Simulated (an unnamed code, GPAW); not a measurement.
## SnI2 (model structure): what the settings do to the optical spectrum

Aim: to see which settings the spectrum of SnI2 (model structure) depends on. The cell was made here by substitution or stacking, whether or not such a phase is known. The cell is first relaxed with the unnamed code.

Program: GPAW 26.7.0. Level of theory: DFT, PBE, plane-wave PAW (GPAW data sets), scalar-relativistic, RPA, optical limit. Results are calculated unless marked as measured.

This is a report of a sequence of runs, with most program output left out.

## (1) The structure

The cell holds 3 atoms: 2 I and 1 Sn. Cell: a = 4.307 Å, b = 4.307 Å, c = 30.882 Å, α = 90.0°, β = 90.0°, γ = 120.0°. All Ge replaced by Sn in a single layer of GeI2. Vacuum lies along c. The height across the vacuum is the one that the program set for its solve, not the one typed.

## (2) Relaxation

The structure was built or cut out here, so it is relaxed before any spectrum is computed.

This step: DFT, PBE, plane-wave PAW, default files, scalar-relativistic, relaxation (unnamed code).

The input, input.yaml:

```yaml
crystal:
  lattice:
    - [4.3074447241, 0.0, 0.0]
    - [-2.153722362, 3.7303565565, 0.0]
    - [0.0, 0.0, 19.395]
  atoms:
    - { symbol: I, position: [0.0, 0.0, 0.59128295] }
    - { symbol: I, position: [0.6666666667, 0.3333333333, 0.40871705] }
    - { symbol: Sn, position: [0.3333333333, 0.6666666667, 0.5] }
  periodic: [true, true, false]
kpoints:
  mp_grid: { grid: [6, 6, 1] }
scf:
  occupations: { method: fermi_dirac, width: 0.05 }
hamiltonian:
  xc: pbe
output:
  forces: true
  stress: true
relax:
  f_tol: 0.02
  max_steps: 50
  cell: {}
```

On the command line:

```bash
> dft run input.yaml --threads 1 --pin off --max-ram 4096MiB --backend cpu --events-out ev --progress --plain --runs-dir out
```

The job ended after 41 s (1 thread of Arm Neoverse V1, shared host; peak memory 0.65 GiB).

With the open boundary the program solves in a cell lengthened to 30.9 Å along the normal; volumes below are of that cell.

Relaxation path:

```csv
step,energy less that of the first step (eV),largest force component (eV/Å),volume (Å³)
1,0.0000,0.9520,496.22
2,-0.2333,0.0282,509.61
3,-0.2614,0.0252,525.09
4,-0.2853,0.0080,556.24
5,-0.2856,0.0019,560.42
6*,-0.2872,0.0024,560.42
```

Relaxation steps marked * repeat the geometry before them on a plane-wave basis chosen anew for their cell, so energy and pressure can jump there.

Forces are held to the 12 operations that the run works with; a distortion that breaks them can't arise in this run.

| cell as run | before | after | change |
| --- | --- | --- | --- |
| a (Å) | 4.307 | 4.578 | +6.3 % |
| b (Å) | 4.307 | 4.578 | +6.3 % |

The atoms that moved most (Å, along periodic axes as changes of fractional coordinates times the final cell, across vacuum about the mean position):

```csv
atom,dx,dy,dz,length
I2,0.000,0.000,-0.074,0.074
I1,0.000,0.000,0.074,0.074
```

The relaxed structure:

```xyz
3
Lattice="4.5776 0.0000 0.0000 -2.2888 3.9643 0.0000 0.0000 0.0000 30.8817" Properties=species:S:1:pos:R:3
I     0.0000    0.0000   11.5423
I     2.2888    1.3214    7.8527
Sn    0.0000    2.6429    9.6975
```

The relaxation ends with a largest force component of 0.0024 eV/Å.

## (3) Ground state

First the ground state: is it a metal or has it a gap?

This step: DFT, PBE, plane-wave PAW (GPAW data sets), scalar-relativistic, ground state (GPAW 26.7.0).

The cell differs from the one that the last finished run ended in (c 30.882 → 19.395 Å).

The input, gs.py:

```python
from ase import Atoms
from ase.dft.bandgap import bandgap
from gpaw import GPAW, PW, FermiDirac

atoms = Atoms(['I', 'I', 'Sn'],
              cell=[[4.577613869233, 0.000000000000, 0.000000000000],
                    [-2.288806934616, 3.964329899472, 0.000000000000],
                    [0.000000000000, 0.000000000000, 19.395000000000]],
              scaled_positions=[[0.000000000000, 0.000000000000, 0.595118422800],
                                [0.666666666667, 0.333333333333, 0.404881577200],
                                [0.333333333333, 0.666666666667, 0.500000000000]],
              pbc=[True, True, False])
atoms.calc = GPAW(mode=PW(400), xc='PBE', kpts={'size': (6, 6, 1), 'gamma': True},
                  occupations=FermiDirac(0.05), maxiter=150, txt='gs.txt')
print('energy (eV)', atoms.get_potential_energy())
print('Fermi level (eV)', atoms.calc.get_fermi_level())
print('valence electrons', atoms.calc.get_number_of_electrons())
print('gap (eV)', bandgap(atoms.calc, output=None)[0])
print('direct gap (eV)', bandgap(atoms.calc, direct=True, output=None)[0])
atoms.calc.write('gs.gpw')
```

On the command line:

```bash
> OMP_NUM_THREADS=1 python gs.py
```

Read-outs, printed or worked out from the files:

- energy: -8.515 eV
- Fermi energy: -1.944 eV
- gap on the k-mesh: 2.072 eV
- direct gap on the mesh: 2.439 eV
- electrons: 28

There is a gap, 2.07 eV on this mesh (points off the mesh can give less), so no carriers' term is needed.

## (4) Bands for the response

The response needs many more empty bands than the density does.

This step: DFT, PBE, plane-wave PAW (GPAW data sets), scalar-relativistic, bands at fixed density (GPAW 26.7.0).

The input, nscf.py:

```python
from ase.dft.bandgap import bandgap
from gpaw import GPAW, FermiDirac

calc = GPAW('gs.gpw').fixed_density(kpts={'size': (18, 18, 1), 'gamma': True}, nbands=70, convergence={'bands': 64},
                                    occupations=FermiDirac(0.001), txt='nscf.txt')
print('gap (eV)', bandgap(calc, output=None)[0])
print('direct gap (eV)', bandgap(calc, direct=True, output=None)[0])
print('top band over the Fermi level (eV)', min(calc.get_eigenvalues(kpt=k)[63] for k in range(len(calc.get_ibz_k_points()))) - calc.get_fermi_level())
calc.write('full.gpw', mode='all')
```

On the command line:

```bash
> OMP_NUM_THREADS=1 python nscf.py
```

Read-outs, printed or worked out from the files:

| Property | Result |
| --- | --- |
| gap on the k-mesh | 2.045 eV |
| direct gap on the mesh | 2.435 eV |

## (5) Dielectric function, RPA

Transitions between filled and empty bands, summed over the zone, give the optical response, so mesh, band count and broadening shape it.

The induced potential is part of this response.

This step: DFT, PBE, plane-wave PAW (GPAW data sets), scalar-relativistic, RPA, optical limit (GPAW 26.7.0).

The input, df.py:

```python
from gpaw.response.df import DielectricFunction

df = DielectricFunction('full.gpw', frequencies={'type': 'nonlinear', 'domega0': 0.03, 'omega2': 8},
                        ecut=50,
                        eta=0.15,
                        nbands=64,
                        truncation='2D',
                        txt='df.txt')
for direction in ['x', 'z']:
    df.get_polarizability(xc='RPA', direction=direction, filename=f'df_{direction}.csv')
```

On the command line:

```bash
> OMP_NUM_THREADS=1 python df.py
```

Read-outs, printed or worked out from the files:

- static polarisability along x: 3.004 Å
- strongest absorbance peak: 3.947 eV
- peak absorbance: 17.02 %

Values under the direct gap are tails of Lorentzian lines. Absorbance of the free sheet, E ∥ x against photon energy; read off at these points:

```csv
photon energy (eV),"absorbance of the free sheet, E ∥ x (%)"
0.00,0
0.50,0.00877
1.00,0.0396
1.50,0.112
2.00,0.301
2.50,1.28
3.00,5.73
3.50,11.6
3.94,17.0
4.00,16.8
4.50,10.5
5.00,11.8
5.12,12.5
5.50,4.78
6.00,3.72
6.50,2.62
7.00,3.31
7.50,6.62
7.91,7.03
8.00,6.83
8.50,5.94
9.00,5.25
9.50,5.44
10.00,5.29
10.50,7.34
11.00,5.75
11.50,4.37
12.00,4.29
12.50,3.86
13.00,3.45
13.50,3.16
14.00,2.78
14.50,2.70
15.00,2.69
15.50,2.69
16.00,3.85
```

The most distinct maxima of the absorbance of the free sheet, E ∥ x lie at 3.94, 5.12 and 10.52 eV, the highest at 3.94 eV. 

## (6) Fewer bands

The geometry of step 5 again, with the band count changed.

How many empty bands does the window need?

df.py, as its differences from that of step 5:

```diff
@@ -5,6 +5,6 @@
                         eta=0.15,
-                        nbands=64,
+                        nbands=30,
                         truncation='2D',
                         txt='df.txt')
-for direction in ['x', 'z']:
+for direction in ['x']:
     df.get_polarizability(xc='RPA', direction=direction, filename=f'df_{direction}.csv')
```

On the command line:

```bash
> OMP_NUM_THREADS=1 python df.py
```

Numbers from this step:

- static polarisability along x: 2.975 Å
- strongest absorbance peak: 3.956 eV

The runs together. The absorbance of the free sheet by photon energy; read off at these points:

```
photon energy (eV)  base run (%)  fewer bands (%)
              0.00             0                0
              0.50       0.00877          0.00869
              1.00        0.0396           0.0392
              1.50         0.112            0.111
              2.00         0.301            0.297
              2.50          1.28             1.25
              3.00          5.73             5.59
              3.50          11.6             11.3
              3.94          17.0             17.0
              4.00          16.8             16.9
              4.50          10.5             10.5
              5.00          11.8             11.9
              5.12          12.5             13.1
              5.50          4.78             5.29
              6.00          3.72             3.87
              6.50          2.62             2.69
              7.00          3.31                -
              7.50          6.62                -
              7.91          7.03                -
              8.00          6.83                -
              8.50          5.94                -
              9.00          5.25                -
              9.50          5.44                -
             10.00          5.29                -
             10.50          7.34                -
             11.00          5.75                -
             11.50          4.37                -
             12.00          4.29                -
             12.50          3.86                -
             13.00          3.45                -
             13.50          3.16                -
             14.00          2.78                -
             14.50          2.70                -
             15.00          2.69                -
             15.50          2.69                -
             16.00          3.85                -
```

The static polarisability goes from 3.00 to 2.98 Å and the strongest peak goes from 3.95 to 3.96 eV.

## (7) Scissors of 0.5 eV

A scissors shift moves all empty bands up rigidly, as a cheap stand-in for the quasiparticle correction.

df.py, as its differences from that of step 6:

```diff
@@ -5,4 +5,5 @@
                         eta=0.15,
-                        nbands=30,
+                        nbands=64,
                         truncation='2D',
+                        eshift=0.5,
                         txt='df.txt')
```

On the command line:

```bash
> OMP_NUM_THREADS=1 python df.py
```

Read-outs, printed or worked out from the files:

```
static polarisability along x : 2.714 Å
strongest absorbance peak     : 4.444 eV
peak absorbance               : 18.84 %
```

The runs together. The absorbance of the free sheet by photon energy; read off at these points:

| photon energy (eV) | base run (%) | scissors of 0.5 eV (%) |
| --- | --- | --- |
| 0.00 | 0 | 0 |
| 0.50 | 0.00877 | 0.00599 |
| 1.00 | 0.0396 | 0.0262 |
| 1.50 | 0.112 | 0.0691 |
| 2.00 | 0.301 | 0.160 |
| 2.50 | 1.28 | 0.387 |
| 3.00 | 5.73 | 1.54 |
| 3.50 | 11.6 | 6.64 |
| 3.94 | 17.0 | 12.4 |
| 4.00 | 16.8 | 13.1 |
| 4.42 | 11.0 | 18.8 |
| 4.50 | 10.5 | 18.6 |
| 5.00 | 11.8 | 11.6 |
| 5.12 | 12.5 | 11.8 |
| 5.50 | 4.78 | 12.9 |
| 6.00 | 3.72 | 5.25 |
| 6.50 | 2.62 | 4.05 |
| 7.00 | 3.31 | 2.83 |
| 7.50 | 6.62 | 3.56 |
| 7.91 | 7.03 | 6.55 |
| 8.00 | 6.83 | 7.03 |
| 8.50 | 5.94 | 7.26 |
| 9.00 | 5.25 | 6.30 |
| 9.50 | 5.44 | 5.55 |
| 10.00 | 5.29 | 5.75 |
| 10.50 | 7.34 | 5.57 |
| 11.00 | 5.75 | 7.70 |
| 11.50 | 4.37 | 6.08 |
| 12.00 | 4.29 | 4.61 |
| 12.50 | 3.86 | 4.52 |
| 13.00 | 3.45 | 4.05 |
| 13.50 | 3.16 | 3.62 |
| 14.00 | 2.78 | 3.31 |
| 14.50 | 2.70 | 2.90 |
| 15.00 | 2.69 | 2.82 |
| 15.50 | 2.69 | 2.81 |
| 16.00 | 3.85 | 2.81 |

The static polarisability goes from 3.00 to 2.71 Å and the strongest peak goes from 3.95 to 4.44 eV.

## (8) Local-field cutoff, 20 eV

Local fields come from the short-wavelength part of the response; the cutoff sets how many plane waves describe it.

The input, df.py:

```python
from gpaw.response.df import DielectricFunction

df = DielectricFunction('full.gpw', frequencies={'type': 'nonlinear', 'domega0': 0.03, 'omega2': 8},
                        ecut=20,
                        eta=0.15,
                        nbands=64,
                        truncation='2D',
                        txt='df.txt')
for direction in ['z']:
    df.get_polarizability(xc='RPA', direction=direction, filename=f'df_{direction}.csv')
```

On the command line:

```bash
> OMP_NUM_THREADS=1 python df.py
```

The local-field cutoff is low, so local fields may not be converged.

The Im polarisability per area has structure finer than the step of the table below, so its rows give means over 0.5 eV, whole bins alone (the curve runs from 0 to 16.4 eV). Peaks (eV: height): base run 7.10: 0.375, 10.45: 0.414, 14.77: 0.918; local-field cutoff, 20 eV 7.10: 0.376, 10.38: 0.378, 14.77: 0.916.

The runs together. Table of Im polarisability per area by photon energy; means over each step:

| photon energy (eV) | base run (Å) | local-field cutoff, 20 eV (Å) |
| --- | --- | --- |
| 0.5 | 4.2e-4 | 4.3e-4 |
| 1.0 | 8.7e-4 | 8.9e-4 |
| 1.5 | 0.00140 | 0.00144 |
| 2.0 | 0.00226 | 0.00237 |
| 2.5 | 0.00551 | 0.00605 |
| 3.0 | 0.00649 | 0.00711 |
| 3.5 | 0.00866 | 0.00958 |
| 4.0 | 0.0140 | 0.0153 |
| 4.5 | 0.0210 | 0.0223 |
| 5.0 | 0.0172 | 0.0177 |
| 5.5 | 0.0238 | 0.0242 |
| 6.0 | 0.0411 | 0.0424 |
| 6.5 | 0.0822 | 0.0924 |
| 7.0 | 0.278 | 0.292 |
| 7.5 | 0.199 | 0.190 |
| 8.0 | 0.227 | 0.219 |
| 8.5 | 0.172 | 0.168 |
| 9.0 | 0.170 | 0.166 |
| 9.5 | 0.206 | 0.203 |
| 10.0 | 0.309 | 0.306 |
| 10.5 | 0.379 | 0.334 |
| 11.0 | 0.262 | 0.262 |
| 11.5 | 0.343 | 0.349 |
| 12.0 | 0.395 | 0.400 |
| 12.5 | 0.544 | 0.548 |
| 13.0 | 0.585 | 0.592 |
| 13.5 | 0.673 | 0.689 |
| 14.0 | 0.825 | 0.849 |
| 14.5 | 0.890 | 0.901 |
| 15.0 | 0.875 | 0.847 |
| 15.5 | 0.834 | 0.784 |
| 16.0 | 0.774 | 0.762 |

## (9) Coarser mesh, 12×12×1

The spectrum is a sum over the zone, so the mesh is the first thing to converge.

This step: DFT, PBE, plane-wave PAW (GPAW data sets), scalar-relativistic, bands at fixed density (GPAW 26.7.0).

nscf.py, as its differences from that of step 4:

```diff
@@ -3,3 +3,3 @@
 
-calc = GPAW('gs.gpw').fixed_density(kpts={'size': (18, 18, 1), 'gamma': True}, nbands=70, convergence={'bands': 64},
+calc = GPAW('gs.gpw').fixed_density(kpts={'size': (12, 12, 1), 'gamma': True}, nbands=70, convergence={'bands': 64},
                                     occupations=FermiDirac(0.001), txt='nscf.txt')
```

On the command line:

```bash
> OMP_NUM_THREADS=1 python nscf.py
```

This step gave:

| Property | Result |
| --- | --- |
| gap on the k-mesh | 2.060 eV |
| direct gap on the mesh | 2.439 eV |

## (10) Dielectric function on the coarser mesh, 12×12×1

This step: DFT, PBE, plane-wave PAW (GPAW data sets), scalar-relativistic, RPA, optical limit (GPAW 26.7.0).

The input, df.py:

```python
from gpaw.response.df import DielectricFunction

df = DielectricFunction('full.gpw', frequencies={'type': 'nonlinear', 'domega0': 0.03, 'omega2': 8},
                        ecut=50,
                        eta=0.15,
                        nbands=64,
                        truncation='2D',
                        txt='df.txt')
for direction in ['x']:
    df.get_polarizability(xc='RPA', direction=direction, filename=f'df_{direction}.csv')
```

On the command line:

```bash
> OMP_NUM_THREADS=1 python df.py
```

Read-outs, printed or worked out from the files:

* static polarisability along x: 3.004 Å

The sum runs over mesh points 0.13 Å⁻¹ apart with no interpolation, so peaks are partly noise of the mesh and static values carry its error.

The runs together. Absorbance of the free sheet against photon energy; read off at these points:

| photon energy (eV) | base run (%) | dielectric function on the coarser mesh, 12×12×1 (%) |
| --- | --- | --- |
| 0.00 | 0 | 0 |
| 0.50 | 0.00877 | 0.00877 |
| 1.00 | 0.0396 | 0.0396 |
| 1.50 | 0.112 | 0.112 |
| 2.00 | 0.301 | 0.302 |
| 2.50 | 1.28 | 1.28 |
| 3.00 | 5.73 | 5.67 |
| 3.50 | 11.6 | 11.8 |
| 3.89 | 16.8 | 17.0 |
| 3.94 | 17.0 | 16.9 |
| 4.00 | 16.8 | 16.6 |
| 4.50 | 10.5 | 10.4 |
| 5.00 | 11.8 | 11.7 |
| 5.12 | 12.5 | 12.4 |
| 5.50 | 4.78 | 4.80 |
| 6.00 | 3.72 | 3.90 |
| 6.50 | 2.62 | 3.10 |
| 7.00 | 3.31 | 3.30 |
| 7.50 | 6.62 | 6.60 |
| 7.91 | 7.03 | 7.11 |
| 8.00 | 6.83 | 6.70 |
| 8.50 | 5.94 | 6.14 |
| 9.00 | 5.25 | 5.22 |
| 9.50 | 5.44 | 5.52 |
| 10.00 | 5.29 | 5.53 |
| 10.50 | 7.34 | 6.78 |
| 11.00 | 5.75 | 5.66 |
| 11.50 | 4.37 | 4.52 |
| 12.00 | 4.29 | 4.36 |
| 12.50 | 3.86 | 3.77 |
| 13.00 | 3.45 | 3.39 |
| 13.50 | 3.16 | 3.20 |
| 14.00 | 2.78 | 2.81 |
| 14.50 | 2.70 | 2.65 |
| 15.00 | 2.69 | 2.73 |
| 15.50 | 2.69 | 2.70 |
| 16.00 | 3.85 | 3.88 |

The static polarisability stays at 3.00 Å.

## (11) Runs side by side

Missteps, static runs and runs along another axis are left out of this table.

The series side by side:

```csv
no.,run,static polarisability along x (Å)
1,"dielectric function, RPA",3.004
2,fewer bands,2.975
3,scissors of 0.5 eV,2.714
4,"dielectric function on the coarser mesh, 12×12×1 (k not converged)",3.004
```

## (12) What came out

```json
{
  "static polarisability along x": "3.00 Å",
  "strongest absorbance peak": "3.95 eV",
  "peak absorbance": "17.0 %"
}
```

The static polarisability moves most in “scissors of 0.5 eV” (-10 %). It changes by under 1 % in “fewer bands” and “dielectric function on the coarser mesh, 12×12×1”. In the base run the highest peak of the absorbance is 17.0 % of normally incident light, at 3.95 eV (E ∥ x, up to 16 eV). Across the runs of step 11 the static polarisability along x runs from 2.71 Å (scissors of 0.5 eV) to 3.00 Å (dielectric function, RPA). Excitons and phonon-assisted transitions are missing; PBE gaps are as a rule too small, which pulls the onset down and the polarisability up. Spin-orbit coupling is left out although heavy atoms are present. The sum runs over mesh points, so small or evenly spaced maxima can still be ripples of the mesh. The curves end at 16 eV, about where the summed bands run out. GPAW gives the polarisability directly, with the Coulomb interaction cut off across the sheet.

[Machine, clock and banner lines and Python warnings are left out of the logs.]

[Logs are printed without paths, hosts, clocks, repeated set-up lines and the standing remarks that a program may print on its own settings, such as how far it seeks lower states.]

[Hosts, paths, dates, database ids (printed as entryN), source tags and the programs' standing remarks are cut or masked in the printed files.]
